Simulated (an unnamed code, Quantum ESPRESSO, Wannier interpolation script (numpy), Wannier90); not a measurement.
# SnP: intrinsic spin Hall effect, part 2 of 2

Wanted: a Wannier model of SnP with spin–orbit coupling and its spin Hall conductivity.

Quantum ESPRESSO and Wannier90; PBEsol, plane waves, spinors with spin–orbit coupling; Wannier interpolation.

So far. Step 2 (SCF on spinors): The run, held to time reversal, converged; its Fermi energy lies at 10.44 eV on this program's zero.

## 7. Check of the interpolation

Level of this step: PBEsol plane-wave DFT on spinors with spin-orbit coupling, PseudoDojo norm-conserving fully relativistic potentials; Wannier interpolation (Wannier90).

Before any sum the model is held against the path.

w.win

```
(the same file with)
geninterp = true
```

Command:

```sh
$ OMP_NUM_THREADS=1 postw90.x w > geninterp.out
```

The program printed:

```text
[excerpt: banners, tables of k-points and intermediate centres left out]
                                    SYSTEM
                                    ------
                              Lattice Vectors (Ang)
                    a_1     0.000000   2.779336   2.779336
                    a_2     2.779336   0.000000   2.779336
                    a_3     2.779336   2.779336   0.000000
                   Unit Cell Volume:      42.93914  (Ang^3)
                        Reciprocal-Space Vectors (Ang^-1)
                    b_1    -1.130339   1.130339   1.130339
                    b_2     1.130339  -1.130339   1.130339
                    b_3     1.130339   1.130339  -1.130339
 *----------------------------------------------------------------------------*
 |   Site       Fractional Coordinate          Cartesian Coordinate (Ang)     |
 +----------------------------------------------------------------------------+
 | sn   1   0.50000   0.50000   0.50000   |    2.77934   2.77934   2.77934    |
 | p    1   0.00000   0.00000   0.00000   |    0.00000   0.00000   0.00000    |
 *----------------------------------------------------------------------------*
 *-------------------------------- POSTW90 -----------------------------------*
 |  Number of Wannier Functions               :                16             |
 |  Number of electrons per state             :                 1             |
 |  Scissor shift applied to conduction bands :             0.000             |
 |  Number of valence bands                   :       not defined             |
 |  Fermi energy (eV)                         :             0.000             |
 |  Output verbosity (1=low, 5=high)          :                 1             |
 |  Timing Level (1=low, 5=high)              :                 1             |
[... cut ...]
 |  Global interpolation k-points defined     :                 F             |
 *----------------------------------------------------------------------------*
 *----------------------------------------------------------------------------*
 *------------------------Generic Band Interpolation--------------------------*
 |  Compute Properties at given k-points      :                 T             |
 |  Calculate band gradients                  :                 F             |
 |  Write data into a single file             :                 T             |
 *----------------------------------------------------------------------------*
 *---------------------------------- K-MESH ----------------------------------*
 +----------------------------------------------------------------------------+
 |                    Distance to Nearest-Neighbour Shells                    |
 |                    ------------------------------------                    |
 |          Shell             Distance (Ang^-1)          Multiplicity         |
 |          -----             -----------------          ------------         |
 +----------------------------------------------------------------------------+
 | The b-vectors are chosen automatically                                     |
 | The following shells are used:                       1                     |
 +----------------------------------------------------------------------------+
 |                        Shell   # Nearest-Neighbours                        |
 |                        -----   --------------------                        |
 |                          1               8                                 |
 +----------------------------------------------------------------------------+
 | Completeness relation is fully satisfied [Eq. (B1), PRB 56, 12847 (1997)]  |
 +----------------------------------------------------------------------------+
 |                  b_k Vectors (Ang^-1) and Weights (Ang^2)                  |
 |                  ----------------------------------------                  |
 |            No.         b_k(x)      b_k(y)      b_k(z)        w_b           |
 |            ---        --------------------------------     --------        |
 +----------------------------------------------------------------------------+
 |                           b_k Directions (Ang^-1)                          |
 |                           -----------------------                          |
 |            No.           x           y           z                         |
 |            ---        --------------------------------                     |
 +----------------------------------------------------------------------------+
 Reading restart information from file w.chk :
 written on   at 21:08:10 ... done
 *---------------------------------------------------------------------------*
 |                      Generic Band Interpolation routines                  |
 *---------------------------------------------------------------------------*
 |                                All done.                                  |
 *---------------------------------------------------------------------------*
 *===========================================================================*
 *===========================================================================*
 All done: postw90 exiting
```

On 1 MPI rank of Arm Neoverse V2, shared host.

Wannier model against the run's bands. Electronic bands along the path, in eV, zero at the Fermi level; # counts the bands kept:

```tsv
point	#5	#6	#7	#8	#9	#10	#11	#12
Γ	-1.29	-1.29	-1.29	-1.29	5.37	5.37	6.13	6.13
halfway	-2.56	-2.56	-1.15	-1.15	4.15	4.15	5.83	5.83
X	-3.67	-3.67	-3.50	-3.50	2.37	2.37	7.42	7.42
halfway	-3.42	-3.35	-2.71	-2.65	3.48	3.66	6.28	6.51
U	-2.88	-2.77	-1.76	-1.67	4.46	4.51	4.77	4.79
halfway	-4.56	-4.47	0.51	0.52	2.00	2.01	5.48	5.54
K	-2.90	-2.72	-1.74	-1.71	4.47	4.57	4.71	4.83
halfway	-0.69	-0.67	1.55	1.69	1.89	1.95	2.21	2.42
Γ	-1.29	-1.29	-1.29	-1.29	5.37	5.37	6.13	6.13
halfway	-1.21	-1.21	0.84	0.84	2.73	2.73	3.10	3.10
L	-0.93	-0.93	0.80	0.80	1.20	1.20	1.45	1.45
```

The same for DFT:

```tsv
point	#5	#6	#7	#8	#9	#10	#11	#12
Γ	-1.29	-1.29	-1.29	-1.29	5.37	5.37	5.61	5.61
X	-3.67	-3.67	-3.50	-3.50	2.37	2.37	7.42	7.42
U	-2.95	-2.95	-1.87	-1.87	4.15	4.15	4.88	4.88
K	-2.95	-2.95	-1.87	-1.87	4.15	4.15	4.88	4.88
Γ	-1.29	-1.29	-1.29	-1.29	5.37	5.37	5.61	5.61
L	-0.93	-0.93	0.80	0.80	1.20	1.20	1.45	1.45
```

This step gave:

```yaml
miss_along_the_path_near_the_fermi_energy_r_m_s: 0.0584 eV
miss_along_the_path_near_the_fermi_energy_largest: 0.3295 eV
```

## 8. Interpolation on dense meshes

The spin Berry curvature peaks sharply where spin–orbit coupling splits states near the Fermi energy, so the sum is repeated on finer meshes, and a temperature smooths the occupation step.

A script takes Wannier90's subspace and gauge as they are, with no iterations of its own, and reads the exact spin matrices. Pairs of states closer than 0.02 eV are damped in the spin and orbital sums (the key broadening serves the optics alone). Meshes are rounded to multiples of the Wannier mesh, and the results are averaged over the point group, which imposes its zeros and equalities. 

berry.in

```
seed = w
model = wannier90
reduce_mesh = true
fermi_energy = 10.44009
temperature = 300
threads = 2
electrons = 9
meshes = 32 32 32  64 64 64  96 96 96
outer_window = -3.03 18.59
frozen_window = -3.03 12.98
broadening = 0.1
```

Command:

```sh
$ python berry.py berry.in
```

The program printed:

```text
Wannier interpolation of Berry-phase quantities

 bands 26, functions 16, k-points 64 (4 4 4), neighbours 8
 states in the outer window: 16 to 22; frozen: 10 to 14
 subspace: Omega_I = 27.6154 A^2 [...]; least singular value of the projections 1.71e-12; [...]; share on the trial orbitals 0.9791
 total spread 43.7845 A^2
   n      centre (A)                     spread (A^2)
   1    2.7793    2.7793    2.7793     1.7984
   2    2.7793    2.7793    2.7793     1.7984
   3    2.7809    2.7796    2.7797     3.8858
   4    2.7831    2.7776    2.7793     3.8870
   5    2.7791    2.7770    2.7791     3.8850
   6    2.7792    2.7789    2.7731     3.8878
[...]
sums are averaged over 96 operations of the point group (48 with time reversal)
 Fermi level of the model for 9 electrons at 300 K: 10.2828 eV (-157 meV from the typed one)
 model ready after 2 s

 anomalous Hall conductivity at the Fermi level (S/cm)
   mesh            T = 0: yz          zx          xy    |  T: yz          zx          xy       seconds   points summed
   32   32   32          0.0         0.0         0.0  |         0.0         0.0         0.0       9.0     32768
   64   64   64          0.0         0.0         0.0  |         0.0         0.0         0.0       2.7      9280
   96   96   96          0.0         0.0         0.0  |         0.0         0.0         0.0       7.5     26432
 mesh 32 32 32: spin Hall z:xy x:yz y:zx      88.9      88.9      88.9; orbital   -1147.7   -1147.7   -1147.7; Nernst   0.000   0.000   0.000
 mesh 64 64 64: spin Hall z:xy x:yz y:zx      88.7      88.7      88.7; orbital   -1148.4   -1148.4   -1148.4; Nernst   0.000   0.000   0.000
 mesh 96 96 96: spin Hall z:xy x:yz y:zx      88.7      88.7      88.7; orbital   -1148.7   -1148.7   -1148.7; Nernst   0.000   0.000   0.000
 largest part removed by the averaging on the shifted mesh 32 32 32 (noise of model and mesh): ahc 0, shc 0, ohc 2

 at the Fermi level, T = 300 K: states below 9.001, density of states 0.651 /eV a cell
[...]
plasma energies xx yy zz (eV):    8.672    8.672    8.672
[...]
spin Hall conductivity ((hbar/e) S/cm); rows current, columns field
   x         0.0        0.0        0.0
             0.0        0.0       88.7
             0.0      -88.7        0.0
   y         0.0        0.0      -88.7
             0.0        0.0        0.0
            88.7        0.0        0.0
   z         0.0       88.7        0.0
           -88.7        0.0        0.0
             0.0        0.0        0.0
 orbital (atom-centred) Hall conductivity ((hbar/e) S/cm); rows current, columns field
   x         0.0        0.0        0.0
             0.0        0.0    -1148.7
             0.0     1148.7        0.0
   y         0.0        0.0     1148.7
             0.0        0.0        0.0
         -1148.7        0.0        0.0
   z         0.0    -1148.7        0.0
          1148.7        0.0        0.0
             0.0        0.0        0.0
[...]
done after 21 s
```

It took 21 s on 2 threads; peak memory 0.12 GiB; 41 s of CPU time.

The model misses the run's bands near the Fermi energy by more than 50 meV r.m.s. or 400 meV, so its sums are not taken as properties.

This step gave:

| Item | Value |
| --- | --- |
| least singular value of the projections | 1.71e-12 |
| miss along the path near the Fermi energy, r.m.s. | 0.0584 eV |
| miss along the path near the Fermi energy, largest | 0.3295 eV |

## 9. Spin Hall conductivity by postw90

postw90 gives one component by its own formula, as a check of size and sign.

w.win

```
(the same file with)
berry = true
berry_task = shc
shc_method = qiao
berry_kmesh = 28 28 28
shc_alpha = 1
shc_beta = 2
shc_gamma = 3
kubo_adpt_smr = false
kubo_smr_fixed_en_width = 0.05
fermi_energy_min = 9.4401
fermi_energy_max = 11.4401
fermi_energy_step = 0.1
```

Command:

```sh
$ OMP_NUM_THREADS=1 mpirun -n 2 postw90.x w > shc.out
```

The program printed:

```text
[excerpt: banners, tables of k-points and intermediate centres left out]
                                    SYSTEM
                                    ------
                              Lattice Vectors (Ang)
                    a_1     0.000000   2.779336   2.779336
                    a_2     2.779336   0.000000   2.779336
                    a_3     2.779336   2.779336   0.000000
                   Unit Cell Volume:      42.93914  (Ang^3)
                        Reciprocal-Space Vectors (Ang^-1)
                    b_1    -1.130339   1.130339   1.130339
                    b_2     1.130339  -1.130339   1.130339
                    b_3     1.130339   1.130339  -1.130339
 *----------------------------------------------------------------------------*
 |   Site       Fractional Coordinate          Cartesian Coordinate (Ang)     |
 +----------------------------------------------------------------------------+
 | sn   1   0.50000   0.50000   0.50000   |    2.77934   2.77934   2.77934    |
 | p    1   0.00000   0.00000   0.00000   |    0.00000   0.00000   0.00000    |
 *----------------------------------------------------------------------------*
 *-------------------------------- POSTW90 -----------------------------------*
 |  Number of Wannier Functions               :                16             |
 |  Number of electrons per state             :                 1             |
 |  Scissor shift applied to conduction bands :             0.000             |
 |  Number of valence bands                   :       not defined             |
 |  Fermi energy     :      21 steps from    9.440 to   11.440 eV             |
 |  Output verbosity (1=low, 5=high)          :                 1             |
 |  Timing Level (1=low, 5=high)              :                 1             |
[... cut ...]
 +----------------------------------------------------------------------------+
 | Completeness relation is fully satisfied [Eq. (B1), PRB 56, 12847 (1997)]  |
 +----------------------------------------------------------------------------+
 |                  b_k Vectors (Ang^-1) and Weights (Ang^2)                  |
 |                  ----------------------------------------                  |
 |            No.         b_k(x)      b_k(y)      b_k(z)        w_b           |
 |            ---        --------------------------------     --------        |
 +----------------------------------------------------------------------------+
 |                           b_k Directions (Ang^-1)                          |
 |                           -----------------------                          |
 |            No.           x           y           z                         |
 |            ---        --------------------------------                     |
 +----------------------------------------------------------------------------+
 Reading restart information from file w.chk :
 written on   at 21:08:10 ... done
 Reading overlaps from w.mmn in get_AA_R
 Reading spin matrices from w.spn in get_SS_R : Created
 Reading spin matrices from w.spn in get_SHC_R : Created
 Reading overlaps from w.mmn in get_SHC_R
 Properties calculated in module  b e r r y
   * Spin Hall Conductivity
     Qiao's SHC (Phys.Rev.B 98.214402)
     Fermi energy scan
 Calculation started
 Interpolation grid: 28 28 28
 Using fixed smearing
       fixed smearing width    0.050 eV
 Output data files related to Spin Hall conductivity:
   * w-shc-fermiscan.dat
 All done: postw90 exiting
```

T = 0 K, mesh [28, 28, 28]. The spin Hall conductivity, z:xy by shift of the Fermi energy, zero at the Fermi energy typed for the model:

```tsv
shift of the Fermi energy (eV)	spin Hall conductivity, z:xy ((hbar/e) S/cm)
-1.000	-56.3
-0.900	72.6
-0.800	88.9
-0.700	95.4
-0.600	93.2
-0.500	112
-0.400	88.9
-0.300	99.2
-0.200	76.2
-0.100	100
0.000	106
0.100	102
0.200	120
0.300	123
0.400	175
0.500	174
0.600	264
0.700	287
0.800	362
0.900	592
1.000	675
```

The scan is centred on the Fermi energy typed for the model. At zero temperature and on this coarse mesh it is a rough check.

## 10. What came out

| Property | Result |
| --- | --- |
| Hall conductivities | none obtained |

In words: No Hall value is taken from this chain: the model missed its limits, as told above.

[Logs and program files are shortened in this print: banners, set-up blocks, solver, clock and traceback lines can be left out without a mark of their own.]

[Logs are printed without paths, hosts, clocks, repeated set-up lines and the standing remarks that a program may print on its own settings, such as how far it seeks lower states.]

[Hosts, paths, dates, database ids (printed as entryN), source tags and the programs' standing remarks are cut or masked in the printed files.]

[Where a cell is said to come from a database of computed structures, the database is the Materials Project.]

[Lattice constants of own cells that a recipe calls measured were typed without a cited source.]

[This study's Quantum ESPRESSO runs used version 7.5.]
